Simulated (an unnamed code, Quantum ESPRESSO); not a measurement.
# Quantum ESPRESSO and the unnamed code on the carriers of ZnCdS2, part 4 of 5

Aim: do two plane-wave programs agree on the gap, masses and deformation potentials of ZnCdS2?

Quantum ESPRESSO 7.5 and the unnamed code; DFT LDA, scalar-relativistic, plane waves, GBRV ultrasoft pseudopotentials (the session's first sound run).

So far, hole density-of-states mass at 300 K (m_e): step 5 (transport from the interpolated bands, Quantum ESPRESSO) 1.72.

## (7) Zone-centre phonons and dielectric response, Quantum ESPRESSO

The response to fields and displacements at Γ gives ε∞, the Born charges and the optical modes.

This step: DFT LDA, scalar-relativistic, plane waves, GBRV ultrasoft pseudopotentials (Quantum ESPRESSO 7.5).

File ph.in:

```
phonons
&inputph
   prefix = 'x'
   outdir = './tmp'
   fildyn = 'g.dyn'
   tr2_ph = 1.0d-16
   epsil = .true.
/
0.000000000 0.000000000 0.000000000
```

File scf.in:

```
&control
   calculation = 'scf'
   prefix = 'x'
   outdir = './tmp'
   pseudo_dir = './pseudo'
   tprnfor = .true.
   tstress = .true.
/
&system
   ibrav = 0
   nat = 4
   ntyp = 3
   ecutwfc = 45.0
   ecutrho = 270.0
   occupations = 'fixed'
   nbnd = 24
/
&electrons
   conv_thr = 1.0d-12
   mixing_beta = 0.7
   electron_maxstep = 100
/
ATOMIC_SPECIES
 Zn     65.3800  Zn.upf
 Cd    112.4140  Cd.upf
 S      32.0600  S.upf
CELL_PARAMETERS angstrom
     3.884714198    0.000000000    0.000000000
    -1.942357099    3.364261182    0.000000000
     0.000000000    0.000000000    6.461391916
ATOMIC_POSITIONS crystal
 Zn     0.000000000   0.000000000   0.998975194
 Cd     0.333333333   0.666666667   0.508112944
 S      0.333333333   0.666666667   0.891995653
 S      0.000000000   0.000000000   0.352916208
K_POINTS automatic
 9 9 4 0 0 0
```

The run is started by

```
OMP_NUM_THREADS=1 mpirun -n 4 ph.x -nk 4 -in ph.in > ph.out
```

What it wrote:

```text
[banner, memory and clock lines left out]
Program PHONON v.7.5

     ./tmp/x.save/

     IMPORTANT: XC functional enforced from input :
     Exchange-correlation= PZ
                           (   1   1   0   0   0   0   0)
     Any further DFT definition will be discarded
     Please, verify this is what you really want

     G-vector sticks info

     negative rho (up, down):  2.003E-02 0.000E+00
     Reading collected, re-writing distributed wavefunctions in ./tmp/

     Number and degeneracy of irreps per q-point
       N         xq(1)         xq(2)         xq(3)   N irreps
       1   0.000000000   0.000000000   0.000000000       8
        1   1   1   1   2   2   2   2

     Calculation of q =    0.0000000   0.0000000   0.0000000

     phonons

     bravais-lattice index     =            0
     lattice parameter (alat)  =       7.3410  a.u.
     unit-cell volume          =     569.8643 (a.u.)^3
     number of atoms/cell      =            4
     number of atomic types    =            3
     kinetic-energy cut-off    =      45.0000  Ry
     charge density cut-off    =     270.0000  Ry
     convergence threshold     =      1.0E-16
     beta                      =       0.7000
     number of iterations used =            4
     Exchange-correlation= PZ
                           (   1   1   0   0   0   0   0)

     celldm(1)=    7.34105  celldm(2)=    0.00000  celldm(3)=    0.00000
     celldm(4)=    0.00000  celldm(5)=    0.00000  celldm(6)=    0.00000

     crystal axes: (cart. coord. in units of alat)
               a(1) = (  1.0000  0.0000  0.0000 )
               a(2) = ( -0.5000  0.8660  0.0000 )
               a(3) = (  0.0000  0.0000  1.6633 )

     reciprocal axes: (cart. coord. in units 2 pi/alat)
               b(1) = (  1.0000  0.5774 -0.0000 )
               b(2) = (  0.0000  1.1547  0.0000 )
               b(3) = (  0.0000 -0.0000  0.6012 )

     Atoms inside the unit cell:

     Cartesian axes

     site n.  atom      mass           positions (alat units)
        1  Zn     65.3800   tau(    1) = (    0.00000    0.00000    1.66158  )
        2  Cd    112.4140   tau(    2) = (   -0.00000    0.57735    0.84514  )
        3  S      32.0600   tau(    3) = (   -0.00000    0.57735    1.48364  )
        4  S      32.0600   tau(    4) = (    0.00000    0.00000    0.58700  )

     Computing dynamical matrix for
                    q = (   0.0000000   0.0000000   0.0000000 )

      7 Sym.Ops. (with q -> -q+G )

     G cutoff =  368.5699  (  42645 G-vectors)     FFT grid: ( 40, 40, 64)
     G cutoff =  245.7133  (  23297 G-vectors)  smooth grid: ( 32, 32, 54)
     number of k points=    43
                       cart. coord. in units 2pi/alat
        k(    1) = (   0.0000000   0.0000000   0.0000000), wk =   0.0061728
        k(    2) = (   0.0000000   0.0000000   0.1503049), wk =   0.0123457
        k(    3) = (   0.0000000   0.0000000  -0.3006097), wk =   0.0061728
        k(    4) = (   0.0000000   0.1283001   0.0000000), wk =   0.0370370
        k(    5) = (   0.0000000   0.1283001   0.1503049), wk =   0.0370370
        k(    6) = (   0.0000000   0.1283001  -0.3006097), wk =   0.0370370
        k(    7) = (   0.0000000   0.2566001   0.0000000), wk =   0.0370370
        k(    8) = (   0.0000000   0.2566001   0.1503049), wk =   0.0370370
        k(    9) = (   0.0000000   0.2566001  -0.3006097), wk =   0.0370370
        k(   10) = (   0.0000000   0.3849002   0.0000000), wk =   0.0370370
        k(   11) = (   0.0000000   0.3849002   0.1503049), wk =   0.0370370
        k(   12) = (   0.0000000   0.3849002  -0.3006097), wk =   0.0370370
        k(   13) = (   0.0000000   0.5132002   0.0000000), wk =   0.0370370
        k(   14) = (   0.0000000   0.5132002   0.1503049), wk =   0.0370370
        k(   15) = (   0.0000000   0.5132002  -0.3006097), wk =   0.0370370
        k(   16) = (   0.1111111   0.1924501   0.0000000), wk =   0.0370370
[...]
k(   36) = (   0.3333333   0.5773503  -0.3006097), wk =   0.0123457
        k(   37) = (   0.0000000  -0.1283001   0.1503049), wk =   0.0370370
        k(   38) = (   0.0000000  -0.2566001   0.1503049), wk =   0.0370370
        k(   39) = (   0.0000000  -0.3849002   0.1503049), wk =   0.0370370
        k(   40) = (   0.0000000  -0.5132002   0.1503049), wk =   0.0370370
        k(   41) = (  -0.1111111  -0.3207501   0.1503049), wk =   0.0740741
        k(   42) = (  -0.1111111  -0.4490502   0.1503049), wk =   0.0740741
        k(   43) = (  -0.2222222  -0.5132002   0.1503049), wk =   0.0740741

     PseudoPot. # 1 for Zn read from file:
     ./pseudo/Zn.upf
     Pseudo is Ultrasoft, Zval = 20.0
     Using radial grid of  943 points,  6 beta functions with:
                l(1) =   0
                l(2) =   0
                l(3) =   1
                l(4) =   1
                l(5) =   2
                l(6) =   2
     Q(r) pseudized with  8 coefficients,  rinner =    1.100   1.100   1.100
                                                       1.100   1.100

     PseudoPot. # 2 for Cd read from file:
     ./pseudo/Cd.upf
     Pseudo is Ultrasoft + core correction, Zval = 12.0
     Using radial grid of  889 points,  6 beta functions with:
                l(1) =   0
                l(2) =   0
                l(3) =   1
                l(4) =   1
                l(5) =   2
                l(6) =   2
     Q(r) pseudized with  6 coefficients,  rinner =    1.000   1.000   1.000
                                                       1.000   1.000

     PseudoPot. # 3 for S  read from file:
     ./pseudo/S.upf
     Pseudo is Ultrasoft + core correction, Zval =  6.0
     Using radial grid of  907 points,  6 beta functions with:
                l(1) =   0
                l(2) =   0
                l(3) =   1
                l(4) =   1
                l(5) =   2
                l(6) =   2
     Q(r) pseudized with  8 coefficients,  rinner =    1.300   1.300   1.300
                                                       1.300   1.300

     Mode symmetry, C_3v (3m)   point group:

     Electric field:
     Dielectric constant
     Born effective charges as d Force / d E

     Atomic displacements:
     There are    8 irreducible representations

     Representation     1      1 modes -  To be done

     Representation     2      1 modes -  To be done

     Representation     3      1 modes -  To be done

     Representation     4      1 modes -  To be done

     Representation     5      2 modes -  To be done

     Representation     6      2 modes -  To be done

     Representation     7      2 modes -  To be done

     Representation     8      2 modes -  To be done

     Alpha used in Ewald sum =   2.5000

     negative rho (up, down):  2.003E-02 0.000E+00

[...]
Ey  (       -0.00000        1.93949       -0.00000 )
      Ez  (        0.00000        0.00000        2.15605 )
           atom    3  S     Mean Z*:       -2.00483
      Ex  (       -2.03520       -0.00000        0.00000 )
      Ey  (       -0.00000       -2.03520        0.00000 )
      Ez  (       -0.00000       -0.00000       -1.94410 )
           atom    4  S     Mean Z*:       -2.01209
      Ex  (       -1.89515        0.00000        0.00000 )
      Ey  (        0.00000       -1.89515        0.00000 )
      Ez  (        0.00000        0.00000       -2.24596 )

          Effective charges Sum: Mean:       -0.02124
             -0.02101       -0.00000       -0.00000
             -0.00000       -0.02101       -0.00000
             -0.00000       -0.00000       -0.02169

          Effective charges (d Force / dE) in cartesian axis with asr applied:
           atom    1  Zn    Mean Z*:        1.98932
      E*x (        1.97511        0.00000       -0.00000 )
      E*y (        0.00000        1.97511       -0.00000 )
      E*z (        0.00000        0.00000        2.01775 )
           atom    2  Cd    Mean Z*:        2.01698
      E*x (        1.94474       -0.00000        0.00000 )
      E*y (       -0.00000        1.94474        0.00000 )
      E*z (        0.00000        0.00000        2.16147 )
           atom    3  S     Mean Z*:       -1.99953
      E*x (       -2.02995       -0.00000        0.00000 )
      E*y (       -0.00000       -2.02995        0.00000 )
      E*z (       -0.00000       -0.00000       -1.93868 )
           atom    4  S     Mean Z*:       -2.00678
      E*x (       -1.88990        0.00000        0.00000 )
      E*y (        0.00000       -1.88990        0.00000 )
      E*z (        0.00000        0.00000       -2.24054 )

     Representation #   1 mode #   1

     Self-consistent Calculation

      thresh= 1.000E-02 alpha_mix =  0.700 |ddv_scf|^2 =  1.444E-04

      thresh= 1.202E-03 alpha_mix =  0.700 |ddv_scf|^2 =  2.644E-04

      thresh= 1.626E-03 alpha_mix =  0.700 |ddv_scf|^2 =  2.693E-06

[...]
End of self-consistent calculation

     Convergence has been achieved

     Representation #   2 mode #   2

     Self-consistent Calculation

[...]
End of self-consistent calculation

     Convergence has been achieved

     Representation #   3 mode #   3

     Self-consistent Calculation

[...]
End of self-consistent calculation

     Convergence has been achieved

     Representation #   4 mode #   4

     Self-consistent Calculation

[...]
End of self-consistent calculation

     Convergence has been achieved

     Representation #   5 modes #   5   6

     Self-consistent Calculation

[...]
End of self-consistent calculation

     Convergence has been achieved

     Representation #   6 modes #   7   8

     Self-consistent Calculation

[...]
End of self-consistent calculation

     Convergence has been achieved

     Representation #   7 modes #   9  10

     Self-consistent Calculation

[...]
End of self-consistent calculation

     Convergence has been achieved

     Representation #   8 modes #  11  12

     Self-consistent Calculation

[...]
thresh= 2.776E-04 alpha_mix =  0.700 |ddv_scf|^2 =  2.266E-07

      thresh= 4.760E-05 alpha_mix =  0.700 |ddv_scf|^2 =  1.946E-08

      thresh= 1.395E-05 alpha_mix =  0.700 |ddv_scf|^2 =  4.302E-10

      thresh= 2.074E-06 alpha_mix =  0.700 |ddv_scf|^2 =  8.337E-12

      thresh= 2.887E-07 alpha_mix =  0.700 |ddv_scf|^2 =  2.675E-13

      thresh= 5.172E-08 alpha_mix =  0.700 |ddv_scf|^2 =  1.679E-14

      thresh= 1.296E-08 alpha_mix =  0.700 |ddv_scf|^2 =  4.098E-16

      thresh= 2.024E-09 alpha_mix =  0.700 |ddv_scf|^2 =  1.300E-17

     End of self-consistent calculation

     Convergence has been achieved

     Number of q in the star =    1
     List of q in the star:
          1   0.000000000   0.000000000   0.000000000

          Dielectric constant in cartesian axis

          (       6.450283790       0.000000000       0.000000000 )
          (       0.000000000       6.450283790       0.000000000 )
          (       0.000000000       0.000000000       6.721742694 )

          Effective charges (d Force / dE) in cartesian axis without acoustic sum rule applied (asr)

           atom    1  Zn    Mean Z*:        1.98401
      Ex  (        1.96986        0.00000       -0.00000 )
      Ey  (        0.00000        1.96986       -0.00000 )
      Ez  (        0.00000        0.00000        2.01233 )
           atom    2  Cd    Mean Z*:        2.01168
      Ex  (        1.93949       -0.00000        0.00000 )
      Ey  (       -0.00000        1.93949       -0.00000 )
      Ez  (        0.00000        0.00000        2.15605 )
           atom    3  S     Mean Z*:       -2.00483
      Ex  (       -2.03520       -0.00000        0.00000 )
      Ey  (       -0.00000       -2.03520        0.00000 )
      Ez  (       -0.00000       -0.00000       -1.94410 )
           atom    4  S     Mean Z*:       -2.01209
      Ex  (       -1.89515        0.00000        0.00000 )
      Ey  (        0.00000       -1.89515        0.00000 )
      Ez  (        0.00000        0.00000       -2.24596 )

          Effective charges Sum: Mean:       -0.02124
             -0.02101       -0.00000       -0.00000
             -0.00000       -0.02101       -0.00000
             -0.00000       -0.00000       -0.02169

          Effective charges (d Force / dE) in cartesian axis with asr applied:
           atom    1  Zn    Mean Z*:        1.98932
      E*x (        1.97511        0.00000       -0.00000 )
      E*y (        0.00000        1.97511       -0.00000 )
      E*z (        0.00000        0.00000        2.01775 )
           atom    2  Cd    Mean Z*:        2.01698
      E*x (        1.94474       -0.00000        0.00000 )
      E*y (       -0.00000        1.94474        0.00000 )
      E*z (        0.00000        0.00000        2.16147 )
           atom    3  S     Mean Z*:       -1.99953
      E*x (       -2.02995       -0.00000        0.00000 )
      E*y (       -0.00000       -2.02995        0.00000 )
      E*z (       -0.00000       -0.00000       -1.93868 )
           atom    4  S     Mean Z*:       -2.00678
      E*x (       -1.88990        0.00000        0.00000 )
      E*y (        0.00000       -1.88990        0.00000 )
      E*z (        0.00000        0.00000       -2.24054 )

     Diagonalizing the dynamical matrix

     q = (    0.000000000   0.000000000   0.000000000 )

 **************************************************************************
     freq (    1) =      -0.184029 [THz] =      -6.138546 [cm-1]
     freq (    2) =      -0.157066 [THz] =      -5.239143 [cm-1]
     freq (    3) =      -0.157066 [THz] =      -5.239143 [cm-1]
     freq (    4) =       1.564961 [THz] =      52.201473 [cm-1]
     freq (    5) =       1.564961 [THz] =      52.201473 [cm-1]
     freq (    6) =       5.185574 [THz] =     172.972145 [cm-1]
     freq (    7) =       7.752621 [THz] =     258.599591 [cm-1]
     freq (    8) =       7.752621 [THz] =     258.599591 [cm-1]
     freq (    9) =       8.221243 [THz] =     274.231158 [cm-1]
     freq (   10) =       8.221243 [THz] =     274.231158 [cm-1]
     freq (   11) =       8.240991 [THz] =     274.889868 [cm-1]
     freq (   12) =      10.156464 [THz] =     338.783176 [cm-1]
 **************************************************************************

     Mode symmetry, C_3v (3m)   point group:

     freq (   1-   1) =         -6.1  [cm-1]   --> A_1  L_1        I+R
     freq (   2-   3) =         -5.2  [cm-1]   --> E    L_3        I+R
     freq (   4-   5) =         52.2  [cm-1]   --> E    L_3        I+R
     freq (   6-   6) =        173.0  [cm-1]   --> A_1  L_1        I+R
     freq (   7-   8) =        258.6  [cm-1]   --> E    L_3        I+R
     freq (   9-  10) =        274.2  [cm-1]   --> E    L_3        I+R
     freq (  11-  11) =        274.9  [cm-1]   --> A_1  L_1        I+R
     freq (  12-  12) =        338.8  [cm-1]   --> A_1  L_1        I+R
```

Hardware: 4 MPI ranks of Intel Xeon Platinum 8488C (Sapphire Rapids), shared host.

ε∞:

```
6.45 0.00 0.00
0.00 6.45 0.00
0.00 0.00 6.72
```

Born charge (rows field, columns displacement), before the sum rule (e), principal values of the symmetric part by kind of site:

| atom | atoms with these values | low | middle | high | mean |
| --- | --- | --- | --- | --- | --- |
| Zn1 | 1 | 1.97 | 1.97 | 2.01 | 1.98 |
| Cd2 | 1 | 1.94 | 1.94 | 2.16 | 2.01 |
| S3 | 1 | -2.04 | -2.04 | -1.94 | -2.00 |
| S4 | 1 | -2.25 | -1.90 | -1.90 | -2.01 |

In full for Cd2:

```
1.94 0.00 0.00
0.00 1.94 0.00
0.00 0.00 2.16
```

Normalised displacements of the dynamical-matrix file; no sum rule. The modes at Γ (shares of kinetic energy by element, %) (negative means imaginary):

| mode | frequency (cm⁻¹) | symmetry | Zn % | Cd % | S % |
| --- | --- | --- | --- | --- | --- |
| 1 | -6.1 | A_1 L_1 I+R | 27 | 47 | 27 |
| 2 | -5.2 | E L_3 I+R | 27 | 47 | 26 |
| 3 | -5.2 | E L_3 I+R | 27 | 47 | 26 |
| 4 | 52.2 | E L_3 I+R | 44 | 34 | 22 |
| 5 | 52.2 | E L_3 I+R | 44 | 34 | 22 |
| 6 | 173.0 | A_1 L_1 I+R | 52 | 43 | 5 |
| 7 | 258.6 | E L_3 I+R | 27 | 3 | 70 |
| 8 | 258.6 | E L_3 I+R | 27 | 3 | 70 |
| 9 | 274.2 | E L_3 I+R | 3 | 16 | 82 |
| 10 | 274.2 | E L_3 I+R | 3 | 16 | 82 |
| 11 | 274.9 | A_1 L_1 I+R | 16 | 10 | 74 |
| 12 | 338.8 | A_1 L_1 I+R | 5 | 0 | 94 |

Displacements in mode 5 (52.2 cm⁻¹), the largest set to 1:
```
Zn1 -1.00  0.00  0.00
Cd2  0.68  0.00  0.00
S3  -0.88  0.00  0.00
S4   0.53  0.00  0.00
```

Displacements in mode 10 (274.2 cm⁻¹), the largest set to 1:
```
Zn1  0.13  0.00  0.00
Cd2 -0.25  0.00  0.00
S3  -0.38  0.00  0.00
S4   1.00  0.00  0.00
```

The principal values of the ε∞ are 6.45, 6.45 and 6.72. Mean Born charge (rows field, columns displacement), before the sum rule: Zn1 1.98, Cd2 2.01, S3 -2.00, S4 -2.01 e.

[end of part 4 of 5]

[Launcher and loader lines and one remark on files are left out of these logs.]

[Logs are printed without paths, hosts, clocks, repeated set-up lines and the standing remarks that a program may print on its own settings, such as how far it seeks lower states.]

[Hosts, paths, dates, database ids (printed as entryN), source tags and the programs' standing remarks are cut or masked in the printed files.]
